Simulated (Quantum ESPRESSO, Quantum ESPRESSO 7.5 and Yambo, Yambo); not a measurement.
## SnS2 (P-3m1): G0W0 with Yambo, start to end

Aim: the G0W0 gap of SnS2 (P-3m1) on PBE, step by step.

Method: PBE and many-body steps on it, plane waves, in Quantum ESPRESSO 7.5 and Yambo 5.3.0.

### 1. The starting structure

It takes space group P-3m1 (No. 164, trigonal). The conventional cell has a = 3.646 Å, b = 3.646 Å, c = 5.893 Å, α = 90.00°, β = 90.00°, γ = 120.00°. Sn has 6 S at 2.58 Å nearest. S has 3 Sn at 2.58 Å nearest. Farther neighbours and most contacts between anions are not listed.

Geometry: measured lattice (from a paper); atoms relaxed with PBE; the structure entry is the Materials Project's. The runs that relaxed it are not among those shown.

### 2. Ground state

This step: Quantum ESPRESSO 7.5; DFT, PBE, plane waves, norm-conserving pseudopotentials.

The ground-state density comes first.

File pw.in:

```
&control
  calculation = 'scf'
  prefix = 'x'
  outdir = 'o'
  pseudo_dir = 'pseudo'
/
&system
  ibrav = 0
  nat = 3
  ntyp = 2
  ecutwfc = 84.0
  nbnd = 22
  force_symmorphic = .true.
/
&electrons
  conv_thr = 1e-10
  electron_maxstep = 80
  mixing_beta = 0.5
/
ATOMIC_SPECIES
  Sn 118.71 Sn.upf
  S 32.06 S.upf
CELL_PARAMETERS angstrom
  3.6455998776 0.0000000284 0.0000000000
  -1.8227999634 3.1571820918 0.0000000000
  0.0000000000 0.0000000000 5.8934000000
ATOMIC_POSITIONS crystal
  Sn 0.0000000000 0.0000000000 0.0000000000
  S 0.3333333333 0.6666666667 0.2527495579
  S 0.6666666667 0.3333333333 0.7472504421
K_POINTS automatic
  6 6 4 0 0 0
```

Started as:

```
> OMP_NUM_THREADS=1 mpirun -n 4 pw.x -nk 4 -in pw.in > pw.out
```

The log of the run:

```text
Program PWSCF v.7.5 starts

     This program is part of the open-source Quantum ESPRESSO suite
     for quantum simulation of materials; please cite
         "P. Giannozzi et al., J. Phys.:Condens. Matter 21 395502 (2009);
         "P. Giannozzi et al., J. Phys.:Condens. Matter 29 465901 (2017);
         "P. Giannozzi et al., J. Chem. Phys. 152 154105 (2020);
     in publications or presentations arising from this work. More details at
     Message from routine setup:
     using ibrav=0 with symmetry is DISCOURAGED, use correct ibrav instead

     G-vector sticks info

     bravais-lattice index     =            0
     lattice parameter (alat)  =       6.8892  a.u.
     unit-cell volume          =     457.7530 (a.u.)^3
     number of atoms/cell      =            3
     number of atomic types    =            2
     number of electrons       =        34.00
     number of Kohn-Sham states=           22
     kinetic-energy cutoff     =      84.0000  Ry
     charge density cutoff     =     336.0000  Ry
     scf convergence threshold =      1.0E-10
     mixing beta               =       0.5000
     number of iterations used =            8  plain     mixing
     Exchange-correlation= PBE
                           (   1   4   3   4   0   0   0)

     celldm(1)=   6.889185  celldm(2)=   0.000000  celldm(3)=   0.000000
     celldm(4)=   0.000000  celldm(5)=   0.000000  celldm(6)=   0.000000

     crystal axes: (cart. coord. in units of alat)
               a(1) = (   1.000000   0.000000   0.000000 )
               a(2) = (  -0.500000   0.866025   0.000000 )
               a(3) = (   0.000000   0.000000   1.616579 )

     reciprocal axes: (cart. coord. in units 2 pi/alat)
               b(1) = (  1.000000  0.577350 -0.000000 )
               b(2) = ( -0.000000  1.154701  0.000000 )
               b(3) = (  0.000000 -0.000000  0.618590 )
     Pseudo is Norm-conserving + core correction, Zval = 22.0
     Generated using ONCVPSP code by D. R. Hamann
     Using radial grid of 1628 points,  6 beta functions with:
     Pseudo is Norm-conserving + core correction, Zval =  6.0
     Generated using ONCVPSP code by D. R. Hamann
     Using radial grid of 1146 points,  6 beta functions with:
     Sn               22.00   118.71000     Sn( 1.00)
     S                 6.00    32.06000     S ( 1.00)

     12 Sym. Ops., with inversion, found

   Cartesian axes

     site n.     atom                  positions (alat units)
         1        Sn     tau(   1) = (   0.0000000   0.0000000   0.0000000  )
         2        S      tau(   2) = (  -0.0000000   0.5773503   0.4085896  )
         3        S      tau(   3) = (   0.5000000   0.2886751   1.2079893  )

     number of k points=    24
                       cart. coord. in units 2pi/alat
        k(    1) = (   0.0000000   0.0000000   0.0000000), wk =   0.0138889
        k(    2) = (   0.0000000   0.0000000   0.1546476), wk =   0.0277778
        k(    3) = (   0.0000000   0.0000000  -0.3092951), wk =   0.0138889
        k(    4) = (  -0.0000000   0.1924501   0.0000000), wk =   0.0833333
        k(    5) = (  -0.0000000   0.1924501   0.1546476), wk =   0.0833333
        k(    6) = (  -0.0000000   0.1924501  -0.3092951), wk =   0.0833333
        k(    7) = (  -0.0000000   0.3849002   0.0000000), wk =   0.0833333
        k(    8) = (  -0.0000000   0.3849002   0.1546476), wk =   0.0833333
        k(    9) = (  -0.0000000   0.3849002  -0.3092951), wk =   0.0833333
        k(   10) = (   0.0000000  -0.5773503   0.0000000), wk =   0.0416667
     [... 12 further rows ...]
        k(   23) = (  -0.0000000   0.3849002  -0.1546476), wk =   0.0833333
        k(   24) = (  -0.1666667   0.4811252  -0.1546476), wk =   0.1666667

     Dense  grid:    47651 G-vectors     FFT dimensions: (  45,  45,  72)

     Initial potential from superposition of free atoms

     starting charge      33.9984, renormalised to      34.0000
     Starting wfcs are   21 randomized atomic wfcs +    1 random wfcs

     per-process dynamical memory:    50.2 Mb

     Self-consistent Calculation

     iteration #  1     ecut=    84.00 Ry     beta= 0.50

     Threshold (ethr) on eigenvalues was too large:
     Diagonalizing with lowered threshold

     total energy              =    -487.33149941 Ry
     estimated scf accuracy    <       0.13115357 Ry

     iteration #  2     ecut=    84.00 Ry     beta= 0.50

     total energy              =    -487.35766052 Ry
     estimated scf accuracy    <       0.02973275 Ry

     iteration #  3     ecut=    84.00 Ry     beta= 0.50

     total energy              =    -487.36422155 Ry
     estimated scf accuracy    <       0.00337833 Ry

     iteration #  4     ecut=    84.00 Ry     beta= 0.50

     total energy              =    -487.36459083 Ry
     estimated scf accuracy    <       0.00036682 Ry

     iteration #  5     ecut=    84.00 Ry     beta= 0.50

     total energy              =    -487.36460783 Ry
     estimated scf accuracy    <       0.00001724 Ry

     iteration #  6     ecut=    84.00 Ry     beta= 0.50

     total energy              =    -487.36461204 Ry
     estimated scf accuracy    <       0.00000110 Ry

     iteration #  7     ecut=    84.00 Ry     beta= 0.50

     total energy              =    -487.36461233 Ry
     estimated scf accuracy    <       0.00000013 Ry

     iteration #  8     ecut=    84.00 Ry     beta= 0.50

     total energy              =    -487.36461235 Ry
     estimated scf accuracy    <       0.00000002 Ry

     iteration #  9     ecut=    84.00 Ry     beta= 0.50

     total energy              =    -487.36461236 Ry
     estimated scf accuracy    <          4.1E-09 Ry

     iteration # 10     ecut=    84.00 Ry     beta= 0.50

     End of self-consistent calculation

          k = 0.0000 0.0000 0.0000 (  5931 PWs)   bands (ev):

  -121.4968 -77.2761 -77.2761 -77.2676 -13.5095 -13.5095 -13.4680 -13.4415
   -13.4415  -6.3001  -4.2810   1.7480   6.8768   6.8768   7.1263   7.1263
     7.4434   9.3638  11.1720  12.9221  12.9221  16.3132

          k = 0.0000 0.0000 0.1546 (  5918 PWs)   bands (ev):

  -121.4968 -77.2761 -77.2761 -77.2676 -13.5091 -13.5091 -13.4682 -13.4414
   -13.4414  -6.2163  -4.4701   2.2160   6.4233   6.8202   6.8202   7.2083
     7.2083  10.0824  11.2099  12.7848  12.7848  16.2688

          k = 0.0000 0.0000-0.3093 (  5936 PWs)   bands (ev):

  -121.4968 -77.2761 -77.2761 -77.2676 -13.5095 -13.5095 -13.4677 -13.4416
   -13.4416  -6.1161  -4.6681   2.8389   5.4863   6.7814   6.7814   7.2731
     7.2731  10.5721  11.2348  12.6562  12.6562  16.0726

          k =-0.0000 0.1925 0.0000 (  5917 PWs)   bands (ev):

     [... further k-points ...]

     highest occupied, lowest unoccupied level (ev):     7.4434    8.8877

!    total energy              =    -487.36461236 Ry
     estimated scf accuracy    <          7.5E-11 Ry

     The total energy is the sum of the following terms:
     one-electron contribution =    -397.72608821 Ry
     hartree contribution      =     200.47249211 Ry
     xc contribution           =     -66.80196559 Ry
     ewald contribution        =    -223.30905066 Ry

     convergence has been achieved in  10 iterations

     XML data file, charge density, pseudopotentials, collected wavefunctions

=------------------------------------------------------------------------------=
   JOB DONE.
=------------------------------------------------------------------------------=
```

Run time: 30 s. Hardware: 4 MPI ranks of Intel Xeon Platinum 8259CL at 2.50GHz (Skylake/Cascade Lake), shared host; peak memory 0.39 GiB.

This step gave:

```
total energy               : -6630.9334 eV
gap                        : 1.444 eV
k of the valence top       : 0, 0, 0
k of the conduction bottom : 0, -0.5, 0.25
least direct gap           : 1.885 eV
```

The gap is indirect, with the least direct gap 0.44 eV higher.

### 3. Bands along the symmetry lines

The cheap functional maps the bands first; the places of the edges decide which points the dearer methods must see.

File pw.in:

```
&control
  calculation = 'bands'
  prefix = 'x'
  outdir = 'o'
  pseudo_dir = 'pseudo'
/
&system
  ibrav = 0
  nat = 3
  ntyp = 2
  ecutwfc = 84.0
  nbnd = 23
  force_symmorphic = .true.
/
&electrons
  conv_thr = 1e-9
  electron_maxstep = 80
  diago_full_acc = .true.
  diago_thr_init = 5e-6
/
ATOMIC_SPECIES
  Sn 118.71 Sn.upf
  S 32.06 S.upf
CELL_PARAMETERS angstrom
  3.6455998776 0.0000000284 0.0000000000
  -1.8227999634 3.1571820918 0.0000000000
  0.0000000000 0.0000000000 5.8934000000
ATOMIC_POSITIONS crystal
  Sn 0.0000000000 0.0000000000 0.0000000000
  S 0.3333333333 0.6666666667 0.2527495579
  S 0.6666666667 0.3333333333 0.7472504421
K_POINTS crystal
  75
  0.00000000 0.00000000 0.00000000 1
  0.06250000 -0.00000000 0.00000000 1
  0.12500000 -0.00000001 0.00000000 1
  0.18750000 -0.00000001 0.00000000 1
  0.25000001 -0.00000001 0.00000000 1
  0.31250001 -0.00000001 0.00000000 1
  0.37500001 -0.00000002 0.00000000 1
  0.43750001 -0.00000002 0.00000000 1
  0.50000001 -0.00000002 0.00000000 1
  0.47916668 0.04166665 0.00000000 1
  0.45833334 0.08333331 0.00000000 1
  0.43750001 0.12499998 0.00000000 1
  0.41666667 0.16666665 0.00000000 1
  0.39583334 0.20833331 0.00000000 1
  0.37500001 0.24999998 0.00000000 1
  0.35416667 0.29166664 0.00000000 1
  0.33333334 0.33333331 0.00000000 1
  0.29166667 0.29166665 0.00000000 1
  0.25000000 0.24999998 0.00000000 1
  0.20833334 0.20833332 0.00000000 1
  0.16666667 0.16666665 0.00000000 1
  0.12500000 0.12499999 0.00000000 1
  0.08333334 0.08333333 0.00000000 1
  0.04166667 0.04166666 0.00000000 1
  0.00000000 0.00000000 0.00000000 1
  0.00000000 0.00000000 0.06250000 1
  0.00000000 0.00000000 0.12500000 1
  0.00000000 0.00000000 0.18750000 1
  0.00000000 0.00000000 0.25000000 1
  0.00000000 0.00000000 0.31250000 1
  0.00000000 0.00000000 0.37500000 1
  0.00000000 0.00000000 0.43750000 1
  0.00000000 0.00000000 0.50000000 1
  0.06250000 -0.00000000 0.50000000 1
  0.12500000 -0.00000001 0.50000000 1
  0.18750000 -0.00000001 0.50000000 1
  0.25000001 -0.00000001 0.50000000 1
  0.31250001 -0.00000001 0.50000000 1
  0.37500001 -0.00000002 0.50000000 1
  0.43750001 -0.00000002 0.50000000 1
  0.50000001 -0.00000002 0.50000000 1
  0.47916668 0.04166665 0.50000000 1
  0.45833334 0.08333331 0.50000000 1
  0.43750001 0.12499998 0.50000000 1
  0.41666667 0.16666665 0.50000000 1
  0.39583334 0.20833331 0.50000000 1
  0.37500001 0.24999998 0.50000000 1
  0.35416667 0.29166664 0.50000000 1
  0.33333334 0.33333331 0.50000000 1
  0.29166667 0.29166665 0.50000000 1
  0.25000000 0.24999998 0.50000000 1
  0.20833334 0.20833332 0.50000000 1
  0.16666667 0.16666665 0.50000000 1
  0.12500000 0.12499999 0.50000000 1
  0.08333334 0.08333333 0.50000000 1
  0.04166667 0.04166666 0.50000000 1
  0.00000000 0.00000000 0.50000000 1
  0.50000001 -0.00000002 0.50000000 1
  0.50000001 -0.00000002 0.43750000 1
  0.50000001 -0.00000002 0.37500000 1
  0.50000001 -0.00000002 0.31250000 1
  0.50000001 -0.00000002 0.25000000 1
  0.50000001 -0.00000002 0.18750000 1
  0.50000001 -0.00000002 0.12500000 1
  0.50000001 -0.00000002 0.06250000 1
  0.50000001 -0.00000002 0.00000000 1
  0.33333334 0.33333331 0.50000000 1
  0.33333334 0.33333331 0.43750000 1
  0.33333334 0.33333331 0.37500000 1
  0.33333334 0.33333331 0.31250000 1
  0.33333334 0.33333331 0.25000000 1
  0.33333334 0.33333331 0.18750000 1
  0.33333334 0.33333331 0.12500000 1
  0.33333334 0.33333331 0.06250000 1
  0.33333334 0.33333331 0.00000000 1
```

The log of the run:

```text
[banner, memory and clock lines left out]
Program PWSCF v.7.5 starts

     Atomic positions and unit cell read from directory:
     o/x.save/

     Message from routine setup:
     using ibrav=0 with symmetry is DISCOURAGED, use correct ibrav instead

     G-vector sticks info

     bravais-lattice index     =            0
     lattice parameter (alat)  =       6.8892  a.u.
     unit-cell volume          =     457.7530 (a.u.)^3
     number of atoms/cell      =            3
     number of atomic types    =            2
     number of electrons       =        34.00
     number of Kohn-Sham states=           23
     kinetic-energy cutoff     =      84.0000  Ry
     charge density cutoff     =     336.0000  Ry
     Exchange-correlation= PBE
                           (   1   4   3   4   0   0   0)

     celldm(1)=   6.889185  celldm(2)=   0.000000  celldm(3)=   0.000000
     celldm(4)=   0.000000  celldm(5)=   0.000000  celldm(6)=   0.000000

     crystal axes: (cart. coord. in units of alat)
               a(1) = (   1.000000   0.000000   0.000000 )
               a(2) = (  -0.500000   0.866025   0.000000 )
               a(3) = (   0.000000   0.000000   1.616579 )

     reciprocal axes: (cart. coord. in units 2 pi/alat)
               b(1) = (  1.000000  0.577350 -0.000000 )
               b(2) = ( -0.000000  1.154701  0.000000 )
               b(3) = (  0.000000 -0.000000  0.618590 )
     Pseudo is Norm-conserving + core correction, Zval = 22.0
     Generated using ONCVPSP code by D. R. Hamann
     Using radial grid of 1628 points,  6 beta functions with:
     Pseudo is Norm-conserving + core correction, Zval =  6.0
     Generated using ONCVPSP code by D. R. Hamann
     Using radial grid of 1146 points,  6 beta functions with:
     Sn               22.00   118.71000     Sn( 1.00)
     S                 6.00    32.06000     S ( 1.00)

     12 Sym. Ops., with inversion, found

   Cartesian axes

     site n.     atom                  positions (alat units)
         1        Sn     tau(   1) = (   0.0000000   0.0000000   0.0000000  )
         2        S      tau(   2) = (  -0.0000000   0.5773503   0.4085896  )
         3        S      tau(   3) = (   0.5000000   0.2886751   1.2079893  )

     number of k points=    75
                       cart. coord. in units 2pi/alat
        k(    1) = (   0.0000000   0.0000000   0.0000000), wk =   0.0266667
        k(    2) = (   0.0625000   0.0360844   0.0000000), wk =   0.0266667
        k(    3) = (   0.1250000   0.0721688   0.0000000), wk =   0.0266667
[...]
[... 63 further rows ...]
        k(   74) = (   0.3333333   0.5773502   0.0386619), wk =   0.0266667
        k(   75) = (   0.3333333   0.5773502   0.0000000), wk =   0.0266667

     Dense  grid:    47651 G-vectors     FFT dimensions: (  45,  45,  72)

     The potential is recalculated from file :
     o/x.save/charge-density

     Starting wfcs are   21 randomized atomic wfcs +    2 random wfcs

     Band Structure Calculation

     End of band structure calculation

          k = 0.0000 0.0000 0.0000 (  5931 PWs)   bands (ev):

  -121.4968 -77.2761 -77.2761 -77.2675 -13.5095 -13.5095 -13.4680 -13.4415
   -13.4415  -6.3001  -4.2810   1.7480   6.8768   6.8768   7.1263   7.1263
     7.4434   9.3638  11.1719  12.9221  12.9221  16.3131  16.9771

          k = 0.0625 0.0361 0.0000 (  5893 PWs)   bands (ev):

  -121.4967 -77.2761 -77.2761 -77.2675 -13.5113 -13.5067 -13.4661 -13.4428
[...]
7.4582   9.6523  11.4161  12.7780  13.0037  16.4005  16.5984

          k = 0.1250 0.0722 0.0000 (  5915 PWs)   bands (ev):

[...]
7.4461  10.1428  11.8515  12.6629  13.2104  15.8055  16.5616

[...]
k = 0.3333 0.5774 0.0387 (  5985 PWs)   bands (ev):

[...]
6.0614   9.4245  14.2279  14.2279  15.1249  15.4294  16.5087

          k = 0.3333 0.5774 0.0000 (  6000 PWs)   bands (ev):

  -121.4968 -77.2766 -77.2766 -77.2675 -13.5291 -13.5291 -13.4445 -13.4445
   -13.4175  -3.8474  -3.8474   0.3460   3.9509   3.9509   4.2829   6.0157
     6.0157   9.3883  14.3028  14.3028  15.1528  15.4075  16.4704

     XML data file, pseudopotentials, collected wavefunctions
```

Run time: 22 s. Hardware: 4 MPI ranks; peak memory 0.32 GiB.

Numbers from this step:

```
gap                        : 1.368 eV
k of the valence top       : 0.0833, 0.0833, 0
k of the conduction bottom : 0.5, 0, 0.3125
least direct gap           : 1.885 eV
```

The gap is 1.368 eV, −0.076 eV from the run before at this level.

The electronic bands at the labelled points (eV, zero at the top of the highest filled band):

```
    point  band 14  band 15  band 16  band 17  band 18  band 19  band 20  band 21
        Γ    -0.60    -0.35    -0.35    -0.03     1.89     3.70     5.45     5.45
  halfway    -2.17    -1.81    -0.21    -0.14     2.58     4.66     6.11     6.24
        M    -2.78    -2.49    -1.09    -0.29     1.70     4.45     5.87     6.03
  halfway    -3.12    -2.72    -1.19    -1.13     2.02     5.75     6.09     6.67
        K    -3.52    -3.19    -1.46    -1.46     1.91     6.83     6.83     7.68
  halfway    -3.24    -1.27    -1.16    -0.17     2.72     5.66     5.74     6.38
        Γ    -0.60    -0.35    -0.35    -0.03     1.89     3.70     5.45     5.45
  halfway    -0.65    -0.65    -0.27    -0.27     2.61     3.74     5.31     5.31
        A    -0.69    -0.69    -0.20    -0.20     3.10     3.76     5.18     5.18
  halfway    -1.65    -1.63    -1.33    -0.40     2.30     5.14     6.24     6.37
        L    -2.31    -1.83    -0.76    -0.66     1.43     4.64     5.46     6.34
  halfway    -3.39    -2.59    -0.58    -0.41     2.29     5.08     5.82     6.24
        H    -4.06    -3.58    -0.37    -0.37     2.96     5.24     5.24     6.98
  halfway    -2.58    -1.76    -0.87    -0.76     2.70     5.34     6.31     6.31
        A    -0.69    -0.69    -0.20    -0.20     3.10     3.76     5.18     5.18
jump to L    -2.31    -1.83    -0.76    -0.66     1.43     4.64     5.46     6.34
  halfway    -2.41    -2.38    -0.75    -0.47     1.41     4.56     6.18     6.41
        M    -2.78    -2.49    -1.09    -0.29     1.70     4.45     5.87     6.03
jump to H    -4.06    -3.58    -0.37    -0.37     2.96     5.24     5.24     6.98
  halfway    -3.83    -3.39    -0.90    -0.90     2.41     5.97     5.97     7.35
        K    -3.52    -3.19    -1.46    -1.46     1.91     6.83     6.83     7.68
```

(Part 1 of 3 ends here.)

[Paths, hosts, dates, memory and timing lines, banners, echoed tables and standing remarks are left out of the program output.]

[Logs are printed without paths, hosts, clocks, repeated set-up lines and the standing remarks that a program may print on its own settings, such as how far it seeks lower states.]

[Runs of the session that timed out or met a known fault of the program may be left out.]

[Hosts, paths, dates, database ids (printed as entryN), source tags and the programs' standing remarks are cut or masked in the printed files.]
